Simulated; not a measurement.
# How well the gap of FeS2 (Marcasite) can be computed, part 2 of 3

Wanted: the gap of FeS2 (Marcasite) by functionals, hybrids and G0W0, carried to the basis limit, with what remains uncertain.

Density functionals, hybrids, G0W0, plane waves, PAW. Known limits of the many-body steps: not at the basis limit; no spin polarisation; d states lean on the start; coarse k mesh.

So far. Step 5 (PBE0): The gap stands +2.00 eV against PBE, and the conduction bottom moves to (0.000, 0.250, 0.000). Step 6 (DDH-PBE0): The gap stands +0.44 eV against PBE; the share of exchange is 0.050, one over an ε∞ of 20.1.

The database entry behind the starting cell differs from later determinations by our own check (an axis about 0.6 % short against later determinations), so it need not match the best structure at ambient conditions.

In doubt: one-shot GW on d or f shells is unsure (steps 8, 9, 10, 11, 12), so the values of those runs are not to be relied on; masses and optical values from hybrid runs of this build are listed as unsure (step 12), which bears on the screening that GW takes from such a start.

**7. Dielectric tensor**

The response to a uniform field gives ε∞, a yardstick for the screening that GW builds on its mesh.

This step: dielectric response by perturbation theory, PBE, plane waves, PAW.

Input file input.yaml:

```yaml
crystal:
  lattice:
    - [4.44, 0.0, 0.0]
    - [0.0, 5.39, 0.0]
    - [0.0, 0.0, 3.37]
  atoms:
    - { symbol: Fe, position: [0.0, 0.0, 0.0] }
    - { symbol: Fe, position: [0.5, 0.5, 0.5] }
    - { symbol: S, position: [0.203, 0.375, 0.0] }
    - { symbol: S, position: [0.297, 0.875, 0.5] }
    - { symbol: S, position: [0.797, 0.625, 0.0] }
    - { symbol: S, position: [0.703, 0.125, 0.5] }
kpoints:
  mp_grid: { grid: [6, 4, 6] }
hamiltonian:
  xc: pbe
scf:
  occupations: { method: fixed }
dielectric: {}
```

Run with:

```bash
$ dft run input.yaml --threads 3 --pin off --max-ram 92160MiB --backend cuda --events-out ev --progress --plain --runs-dir out --devices 1 --max-vram 13GiB  # rebuilt from the run's record
```

Numbers of over 12 decimals in the logs are rounded to 6 here.

Log:

```text
GPUs: using 1 of 1 available (devices: 1).
[...]
GPU FFT provider: cuFFT
GPU libraries: cuBLAS 13.8.2, cuFFT 12.4.0, cuSOLVER 12.3.4
Crystal: 6 atoms, lattice volume = 80.649 Å³
Basis set: ecut = 420 eV, 1587 PW (Γ), exchange–correlation on 60×80×48 points (8 copies of the dense FFT grid, shifted against one another)
Bands: 34, of which v1, the nominal top of the filled ones, is band 28 counted from 1 (27 counted from 0)
Symmetry: 8 space group operations
k-points: 76 of 144 (irreducible under 1 space group operation, time reversal used)
[...]
GPU buffer pool allocated for 28800 grid points (all kernels)
[...]
SCF iter   1: F=—  HF=-12572.408578 eV  |F-HF|=—  |Δ(HF+E_count)|=         —  Δρ=6.44e-3  dr2=1.01e-2  ethr=1.77e-3  ⟨swp⟩=4.9  Hψ=9149  notcnv=0  defer=277
[...]
SCF iter  11: F=-12572.405384 eV  HF=-12572.405384 eV  |F-HF|=1.09e-11  |Δ(HF+E_count)|=  3.64e-11  Δρ=1.54e-7  dr2=1.60e-11  ethr=1.00e-12  ⟨swp⟩=7.8  Hψ=8606  notcnv=0
SCF 1 converged in 11 iterations: F = -12572.405384 eV  dr2 = 1.60e-11
[...]
the response reads at least the filled bands of the reference SCF and the lowest empty band at each k-point, and that SCF's band table does not vouch for those bands. The notice of the band table in this run's record says why
[...]
SCF converged after 11 iterations
Free energy (F): -12572.405384 eV
[...]
Internal energy: -12572.405384 eV  (E = F + TS)
E sigma→0 (E₀):  -12572.405384 eV
Fermi energy:    12.673727 eV
[...]
--- Band table (eV; the first three rows and the last of 76) ---
  k-point 0: bands = [... 24 lower, 11.7069, 11.8909, 11.9299, 12.1986, 13.8620, 14.1345, 15.3848, 15.7991, ... 2 higher]
  k-point 1: bands = [... 24 lower, 11.6818, 11.7826, 12.4384, 12.5034, 14.1670, 14.2242, 14.9233, 15.4600, ... 2 higher]
  k-point 2: bands = [... 24 lower, 11.6250, 11.7960, 12.4622, 12.5989, 14.0342, 14.3422, 14.4273, 14.8206, ... 2 higher]
  k-point 75: bands = [... 24 lower, 12.0623, 12.0623, 12.3410, 12.3410, 14.2805, 14.2805, 14.8171, 14.8171, ... 2 higher]
--- Dielectric response (ions clamped): 3 representative field directions + reference, inside a basis on a mesh of 480 k-points (Σ response iterations 15) ---
  ε∞ (high-frequency dielectric tensor):
       21.745037    -0.000000     0.000000
       -0.000000    20.224238     0.000000
        0.000000     0.000000    18.322007
  Born effective charges Z* (e; rows j = field, columns β = displacement):
    site 0:
        -4.42069   -0.79600   -0.00000
        -0.72958   -5.18866   -0.00000
        -0.00000   -0.00000   -3.65616
    site 1:
        -4.42069    0.79600    0.00000
         0.72958   -5.18866   -0.00000
[...]
site 2:
[...]
site 3:
[...]
site 4:
[...]
-0.00000    0.00000    1.82808
    site 5:
         2.21034    0.30753    0.00000
         0.36721    2.59433    0.00000
         0.00000    0.00000    1.82808
  Z* charge neutrality: 5.410e-3 e pre-enforcement
  solved inside a basis spanned on kpoints, on 8×6×10 k-points, its susceptibility summed on 10×8×12: ε∞ is read to err by 6.8e-2, Z* by 2.3e-2 e (field_mesh: kpoints solves on kpoints); Z* is corrected for what the basis lacks
```

The job ended after 49 s (1 × NVIDIA H100 80GB HBM3 (shared by 6 runs) with 3 threads of AMD EPYC 7R13 (Zen 3), shared host; peak memory 1.9 GiB).

Numbers from this step:

* stated error of ε∞: 0.068

One over ε∞ averages 0.05, well under the quarter of exact exchange in PBE0, which by this rule of thumb may open the gap too far.

High-frequency dielectric tensor:

```
21.75  0.00  0.00
 0.00 20.22  0.00
 0.00  0.00 18.32
```

**8. G0W0, 4×4×6 mesh, 104 empty bands, screening to 69 eV**

Now the one-shot GW correction: screening in the RPA, then the self-energy of the levels asked for.

This step: G0W0 on PBE, plane waves, PAW.

Changes to input.yaml since step 7:

```diff
@@ -13,3 +13,3 @@
 kpoints:
-  mp_grid: { grid: [6, 4, 6] }
+  mp_grid: { grid: [4, 4, 6] }
 hamiltonian:
@@ -18,2 +18,7 @@
   occupations: { method: fixed }
-dielectric: {}
+gw:
+  n_empty_bands: 104
+  ecut_chi: 69
+  qp_bands: [v2, c2]
+  qp_kpoints: band_edges
+  screening: { model: contour_deformation }
```

Log:

```text
GPUs: using 1 of 1 available (devices: 1).
[...]
GPU FFT provider: cuFFT
GPU libraries: cuBLAS 13.8.2, cuFFT 12.4.0, cuSOLVER 12.3.4
Crystal: 6 atoms, lattice volume = 80.649 Å³
Basis set: ecut = 420 eV, 1587 PW (Γ)
Bands: 34, of which v1, the nominal top of the filled ones, is band 28 counted from 1 (27 counted from 0)
Symmetry: 8 space group operations
[...]
k-points: 36 of 96
[...]
19    29     13.7684   -21.9231    -5.0206   -28.1786  0.6910    15.0506    15.0033  root ?
[...]
35    27     12.3421   -36.1693     6.8018   -30.1644  0.6446    13.1193    13.1390  root
    35    28     12.3421   -36.1693     6.8018   -30.1644  0.6446    13.1193    13.1390  root
    35    29     14.2805   -15.4721    -3.2892   -19.4299  0.7348    14.9590    14.9490  root
    35    30     14.2805   -15.4721    -3.2892   -19.4299  0.7348    14.9590    14.9490  root
[key lines of the parts left out:]
SCF converged after 8 iterations
Free energy (F): -12572.406129 eV
Fermi energy:    12.659727 eV
```

Elapsed: 27 s, on 1 × NVIDIA H100 80GB HBM3 (shared by 6 runs) with 3 threads; peak memory 1.3 GiB.

This step gave:

```yaml
bands_summed: 132
rpa_eps_infinity_on_this_mesh_eigenvalues: 18.28, 20.28, 21.31
plane_waves_in_the_screening_matrix: 113
g0w0_gap_on_the_mesh: 0.9810 eV
k_of_the_valence_top: 0.25, 0, 0.1667
k_of_the_conduction_bottom: 0, 0, 0
starting_gap_on_the_mesh: 0.9165 eV
least_direct_g0w0_gap_on_the_computed_points: 1.202 eV
```

The gap on the mesh goes from 0.92 eV to 0.98 eV, a correction of +0.06 eV, though a band edge has moved to another state. The start differs from the 0.82 eV found before because this mesh misses an edge.

**9. G0W0, 4×4×6 mesh, 296 empty bands, screening to 138 eV**

Another rung: the empty bands reach about as high as the screening cutoff, so the two stay in balance.

Changes to input.yaml since step 8:

```diff
@@ -19,4 +19,4 @@
 gw:
-  n_empty_bands: 104
-  ecut_chi: 69
+  n_empty_bands: 296
+  ecut_chi: 138
   qp_bands: [v2, c2]
```

Log:

```text
GPUs: using 1 of 1 available (devices: 1).
[...]
GPU FFT provider: cuFFT
GPU libraries: cuBLAS 13.8.2, cuFFT 12.4.0, cuSOLVER 12.3.4
Crystal: 6 atoms, lattice volume = 80.649 Å³
Basis set: ecut = 420 eV, 1587 PW (Γ)
Bands: 34, of which v1, the nominal top of the filled ones, is band 28 counted from 1 (27 counted from 0)
Symmetry: 8 space group operations
[...]
k-points: 36 of 96
[...]
1    30     14.2248   -24.5810    -4.2306   -29.6184  0.6724    15.0524    15.0316  root
[...]
35    27     12.3421   -36.1693     6.6655   -30.1644  0.6351    12.9880    13.0026  root
    35    28     12.3421   -36.1693     6.6655   -30.1644  0.6351    12.9880    13.0026  root
    35    29     14.2805   -15.4721    -3.6200   -19.4299  0.7275    14.6205    14.6183  root
    35    30     14.2805   -15.4721    -3.6200   -19.4299  0.7275    14.6205    14.6183  root
[key lines of the parts left out:]
SCF converged after 8 iterations
Free energy (F): -12572.406129 eV
Fermi energy:    12.659727 eV
```

Wall time 58 s (1 × NVIDIA H100 80GB HBM3 (shared by 6 runs) with 3 threads); peak memory 1.9 GiB; 1.9 min of CPU time.

This step gave:

* bands summed: 324
* RPA ε∞ on this mesh (eigenvalues): 18.04, 19.97, 20.84
* plane waves in the screening matrix: 297
* G0W0 gap on the mesh: 0.7628 eV
* k of the valence top: 0, 0, 0.3333
* k of the conduction bottom: 0, 0, 0
* starting gap on the mesh: 0.9165 eV
* least direct G0W0 gap on the computed points: 1.103 eV

Against the run with 4×4×6 mesh, 104 empty bands, screening to 69 eV, the gap moves by −0.22 eV.

**10. G0W0, 4×4×6 mesh, 638 empty bands, screening to 230 eV**

Changes to input.yaml since step 9:

```diff
@@ -19,4 +19,4 @@
 gw:
-  n_empty_bands: 296
-  ecut_chi: 138
+  n_empty_bands: 638
+  ecut_chi: 230.0
   qp_bands: [v2, c2]
```

Log:

```text
GPUs: using 1 of 1 available (devices: 1).
[...]
GPU FFT provider: cuFFT
GPU libraries: cuBLAS 13.8.2, cuFFT 12.4.0, cuSOLVER 12.3.4
Crystal: 6 atoms, lattice volume = 80.649 Å³
Basis set: ecut = 420 eV, 1587 PW (Γ)
Bands: 34, of which v1, the nominal top of the filled ones, is band 28 counted from 1 (27 counted from 0)
Symmetry: 8 space group operations
[...]
k-points: 36 of 96
[...]
GPU buffer pool allocated for 28800 grid points (all kernels)
[...]
SCF iter   1: F=—  HF=-12572.409797 eV  |F-HF|=—  |Δ(HF+E_count)|=         —  Δρ=6.45e-3  dr2=1.04e-2  ethr=1.77e-3  ⟨swp⟩=4.8  Hψ=4321  notcnv=0  defer=128
[...]
SCF iter   8: F=-12572.406129 eV  HF=-12572.406129 eV  |F-HF|=9.23e-9  |Δ(HF+E_count)|=   4.02e-9  Δρ=4.46e-6  dr2=1.49e-8  ethr=1.79e-10  ⟨swp⟩=7.9  Hψ=3937  notcnv=0
SCF 1 converged in 8 iterations: F = -12572.406129 eV  dr2 = 1.49e-8
[...]
G₀W₀ screening: q 1/36
[... further progress lines ...]
SCF converged after 8 iterations
Free energy (F): -12572.406129 eV
[...]
Internal energy: -12572.406129 eV  (E = F + TS)
E sigma→0 (E₀):  -12572.406129 eV
Fermi energy:    12.659727 eV
[...]
--- Band table (eV; the first three rows and the last of 36) ---
  k-point 0: bands = [... 24 lower, 11.7078, 11.8915, 11.9306, 12.1993, 13.8618, 14.1352, 15.3847, 15.7995, ... 2 higher]
  k-point 1: bands = [... 24 lower, 11.6823, 11.7833, 12.4393, 12.5041, 14.1671, 14.2248, 14.9238, 15.4604, ... 2 higher]
  k-point 2: bands = [... 24 lower, 11.6257, 11.7964, 12.4634, 12.5998, 14.0352, 14.3427, 14.4276, 14.8209, ... 2 higher]
  k-point 35: bands = [... 24 lower, 12.0629, 12.0629, 12.3421, 12.3421, 14.2805, 14.2805, 14.8174, 14.8174, ... 2 higher]
[...]
0    27     11.9306   -33.6066     4.9059   -29.2777  0.6286    12.4957    12.5076  root
     0    28     12.1993   -30.6801     2.7660   -28.4459  0.6536    12.7242    12.7311  root
     0    29     13.8618   -11.9456    -3.8425   -15.7138  0.7524    13.7876    13.7875  root
     0    30     14.1352   -25.5928    -3.9600   -30.2448  0.6637    14.8405    14.8273  root
     1    27     12.4393   -31.9697     4.1448   -28.2910  0.6537    12.8998    12.9053  root
     1    28     12.5041   -31.2942     4.6304   -27.0025  0.6610    12.8397    12.8429  root
     1    29     14.1671   -17.6996    -3.0378   -20.9699  0.7159    14.4006    14.3996  root
     1    30     14.2248   -24.5810    -4.3818   -29.6184  0.6650    14.8937    14.8805  root
     2    27     12.4634   -34.2028     5.4255   -29.2789  0.6431    12.9576    12.9650  root
     2    28     12.5998   -34.9310     6.0286   -29.3820  0.6442    13.0724    13.0793  root
     2    29     14.0352   -23.4721    -4.4186   -28.5235  0.6708    14.6797    14.6680  root
     2    30     14.3427   -23.4510    -4.4944   -28.5428  0.6687    14.9515    14.9402  root
     3    27     12.2969   -35.6096     6.3296   -29.8267  0.6276    12.8327    12.8437  root
     3    28     12.2969   -35.6096     6.3296   -29.8267  0.6276    12.8327    12.8437  root
     3    29     14.2049   -22.2605    -5.5565   -28.4361  0.6657    14.8386    14.8240  root
     3    30     14.2049   -22.2605    -5.5565   -28.4361  0.6657    14.8386    14.8240  root
     4    27     12.0904   -33.2598     4.7452   -29.0570  0.6373    12.6237    12.6329  root
     4    28     12.1942   -29.2459     3.7586   -25.7838  0.6665    12.4882    12.4906  root
     4    29     13.7870   -14.8199    -3.4496   -18.3756  0.7360    13.8933    13.8931  root
     4    30     13.9693   -24.1956    -3.7970   -28.6300  0.6752    14.6155    14.6066  root
     5    27     12.3231   -31.5990     4.9494   -27.0253  0.6528    12.6943    12.6988  root
     5    28     12.5322   -30.8560     4.3158   -26.8766  0.6641    12.8656    12.8686  root
     5    29     14.0996   -22.5503    -4.4608   -27.5988  0.6785    14.6963    14.6874  root
     5    30     14.2735   -16.2432    -3.4317   -19.8560  0.7213    14.4553    14.4546  root
[...]
34    27     12.2285   -34.4178     5.8700   -29.0579  0.6321    12.7292    12.7387  root
    34    28     12.2285   -34.4178     5.8700   -29.0579  0.6321    12.7292    12.7387  root
    34    29     14.3693   -19.4155    -3.8319   -23.6325  0.6969    14.7581    14.7543  root
    34    30     14.3693   -19.4155    -3.8319   -23.6325  0.6969    14.7581    14.7543  root
    35    27     12.3421   -36.1693     6.5625   -30.1644  0.6271    12.8885    12.8996  root
    35    28     12.3421   -36.1693     6.5625   -30.1644  0.6271    12.8885    12.8996  root
    35    29     14.2805   -15.4721    -3.7685   -19.4299  0.7245    14.4704    14.4698  root
    35    30     14.2805   -15.4721    -3.7685   -19.4299  0.7245    14.4704    14.4698  root
```

Wall time 3.3 min (1 × NVIDIA H100 80GB HBM3 (shared by 6 runs) with 3 threads); peak memory 4.2 GiB; 6.5 min of CPU time.

This step gave:

```yaml
bands_summed: 666
rpa_eps_infinity_on_this_mesh_eigenvalues: 18.00, 19.92, 20.76
plane_waves_in_the_screening_matrix: 631
q_points_in_the_mesh: 96
g0w0_gap_on_the_mesh: 0.7082 eV
k_of_the_valence_top: 0, 0, 0.3333
k_of_the_conduction_bottom: 0, 0, 0
starting_gap_on_the_mesh: 0.9165 eV
z_at_the_valence_top: 0.6442
z_at_the_conduction_bottom: 0.7524
least_direct_g0w0_gap_on_the_computed_points: 1.056 eV
```

Against the run with 4×4×6 mesh, 296 empty bands, screening to 138 eV, the gap moves by −0.05 eV.

Limits: finite bands, cutoff and mesh; no spin polarisation; d states lean on the start; coarse k mesh. v1 is the top filled band, c1 the lowest empty one. Levels before and after the correction, in eV, zero at the valence-band top of each column:

```csv
,conduction bottom,valence top
Kohn-Sham,0.92,0.00
G0W0,0.71,0.00
```

```csv
,level,occupation,energy (eV)
Kohn-Sham,Γ v2,2,-0.729
Kohn-Sham,Γ v1,2,-0.460
Kohn-Sham,Γ c1,0,1.202
Kohn-Sham,Γ c2,0,1.476
Kohn-Sham,(0 0 0.333) v2,2,-0.196
Kohn-Sham,(0 0 0.333) v1,2,-0.060
Kohn-Sham,(0 0 0.333) c1,0,1.376
Kohn-Sham,(0 0 0.333) c2,0,1.683
G0W0,Γ v2,2,-0.572
G0W0,Γ v1,2,-0.348
G0W0,Γ c1,0,0.708
G0W0,Γ c2,0,1.748
G0W0,(0 0 0.333) v2,2,-0.114
G0W0,(0 0 0.333) v1,2,0.000
G0W0,(0 0 0.333) c1,0,1.589
G0W0,(0 0 0.333) c2,0,1.861
```

The parts of the quasiparticle energy at the two band edges (eV; QP = start + Σx + Σc − Vxc):

```csv
run,edge,start,Σx,Σc,Vxc,Z,QP
132 bands,valence top,12.66,-30.88,4.57,-26.99,0.68,13.34
132 bands,conduction bottom,13.86,-11.95,-3.31,-15.71,0.76,14.33
324 bands,valence top,12.60,-34.93,6.14,-29.38,0.65,13.19
324 bands,conduction bottom,13.86,-11.95,-3.68,-15.71,0.75,13.95
666 bands,valence top,12.60,-34.93,6.03,-29.38,0.64,13.08
666 bands,conduction bottom,13.86,-11.95,-3.84,-15.71,0.75,13.79
```

 Where G0W0 reorders the edges (132 bands, 324 bands and 666 bands), the two states listed lie further apart at the start than the starting gap.

**11. G0W0@PBE, 4×2×4 mesh, 296 empty bands, screening to 138 eV**

Only the mesh changes. It samples the long-range screening, which converges on its own terms. Bands and cutoff differ from the step before, so it is read against an earlier run that matches them.

Changes to input.yaml since step 10:

```diff
@@ -13,3 +13,3 @@
 kpoints:
-  mp_grid: { grid: [4, 4, 6] }
+  mp_grid: { grid: [4, 2, 4] }
 hamiltonian:
@@ -19,4 +19,4 @@
 gw:
-  n_empty_bands: 638
-  ecut_chi: 230.0
+  n_empty_bands: 296
+  ecut_chi: 138
   qp_bands: [v2, c2]
```

Log:

```text
GPUs: using 1 of 1 available (devices: 1).
[...]
GPU FFT provider: cuFFT
GPU libraries: cuBLAS 13.8.2, cuFFT 12.4.0, cuSOLVER 12.3.4
Crystal: 6 atoms, lattice volume = 80.649 Å³
Basis set: ecut = 420 eV, 1587 PW (Γ)
Bands: 34, of which v1, the nominal top of the filled ones, is band 28 counted from 1 (27 counted from 0)
Symmetry: 8 space group operations
[...]
k-points: 18 of 32
[...]
1    30     14.3131   -20.0613    -2.9186   -23.5018  0.7041    14.8409    14.8349  root
[...]
17    27     12.3455   -36.2053     6.6972   -30.1666  0.6342    12.9891    13.0039  root
    17    28     12.3455   -36.2053     6.6972   -30.1666  0.6342    12.9891    13.0039  root
    17    29     14.2780   -15.4050    -3.6805   -19.4227  0.7269    14.6176    14.6152  root
    17    30     14.2780   -15.4050    -3.6805   -19.4227  0.7269    14.6176    14.6152  root
[key lines of the parts left out:]
SCF converged after 8 iterations
Free energy (F): -12572.397168 eV
Fermi energy:    12.675366 eV
```

Elapsed: 25 s, on 1 × NVIDIA H100 80GB HBM3 (shared by 6 runs) with 3 threads; peak memory 1.5 GiB; 50 s of CPU time.

Numbers from this step:

- bands summed: 324
- RPA ε∞ on this mesh (eigenvalues): 18.15, 20.25, 20.78
- plane waves in the screening matrix: 297
- G0W0 gap on the mesh: 0.7490 eV
- k of the valence top: 0.25, 0, 0.25
- k of the conduction bottom: 0, 0, 0
- starting gap on the mesh: 0.8994 eV
- least direct G0W0 gap on the computed points: 1.120 eV

Against the run with 4×4×6 mesh, 296 empty bands, screening to 138 eV, the gap moves by −0.014 eV. A band edge is found at another k point on this mesh.

**12. G0W0@HSE06, 4×4×6 mesh, 638 empty bands, screening to 230 eV**

The same correction from a different start measures what one shot leaves open. Bands and cutoff differ from the step before, so it is read against an earlier run that matches them.

This step: G0W0 on HSE06, plane waves, PAW.

Changes to input.yaml since step 11:

```diff
@@ -13,5 +13,5 @@
 kpoints:
-  mp_grid: { grid: [4, 2, 4] }
+  mp_grid: { grid: [4, 4, 6] }
 hamiltonian:
-  xc: pbe
+  xc: hse06
 scf:
@@ -19,4 +19,4 @@
 gw:
-  n_empty_bands: 296
-  ecut_chi: 138
+  n_empty_bands: 638
+  ecut_chi: 230.0
   qp_bands: [v2, c2]
```

Log:

```text
GPUs: using 1 of 1 available (devices: 1).
[...]
GPU FFT provider: cuFFT
GPU libraries: cuBLAS 13.8.2, cuFFT 12.4.0, cuSOLVER 12.3.4
Crystal: 6 atoms, lattice volume = 80.649 Å³
Basis set: ecut = 420 eV, 1587 PW (Γ)
Bands: 34, of which v1, the nominal top of the filled ones, is band 28 counted from 1 (27 counted from 0)
Symmetry: 8 space group operations
[...]
k-points: 36 of 96
[...]
1    29     14.2780   -15.1615    -3.4070   -18.7275  0.7770    14.4371    14.4368  root
     1    30     15.1286   -21.6089    -5.9274   -27.7650  0.7213    15.3580    15.3573  root
[...]
35    27     10.8197   -31.7882     4.7477   -28.1026  0.7137    11.8654    11.8817  root
    35    28     10.8197   -31.7882     4.7477   -28.1026  0.7137    11.8654    11.8817  root
    35    29     14.5687   -13.5211    -3.9273   -17.5082  0.7813    14.6286    14.6286  root
    35    30     14.5687   -13.5211    -3.9273   -17.5082  0.7813    14.6286    14.6286  root
[key lines of the parts left out:]
Free energy (F): -12570.585031 eV
Fermi energy:    11.733568 eV
```

Elapsed: 6.2 min, on 1 × NVIDIA H100 80GB HBM3 (shared by 6 runs) with 3 threads; peak memory 4.4 GiB; 9.1 min of CPU time.

Numbers from this step:

```yaml
bands_summed: 666
rpa_eps_infinity_on_this_mesh_eigenvalues: 8.084, 9.358, 10.02
plane_waves_in_the_screening_matrix: 631
g0w0_gap_on_the_mesh: 1.562 eV
k_of_the_valence_top: 0, 0, 0.1667
k_of_the_conduction_bottom: 0, 0.25, 0
starting_gap_on_the_mesh: 2.280 eV
least_direct_g0w0_gap_on_the_computed_points: 1.600 eV
```

Against the run with 4×4×6 mesh, 638 empty bands, screening to 230 eV on PBE, the gap moves by +0.85 eV, while the start moved by +1.36 eV.

(Part 2 of 3 ends here.)

[Paths, hosts, dates, memory and timing lines, banners, echoed tables and standing remarks are left out of the program output.]

[Logs are printed without paths, hosts, clocks, repeated set-up lines and the standing remarks that a program may print on its own settings, such as how far it seeks lower states.]

[Runs of the session that timed out or met a known fault of the program may be left out.]

[Cells called generated may have been cut or substituted from an entry of the Crystallography Open Database or the Materials Project.]

[Hosts, paths, dates, database ids (printed as entryN), source tags and the programs' standing remarks are cut or masked in the printed files.]
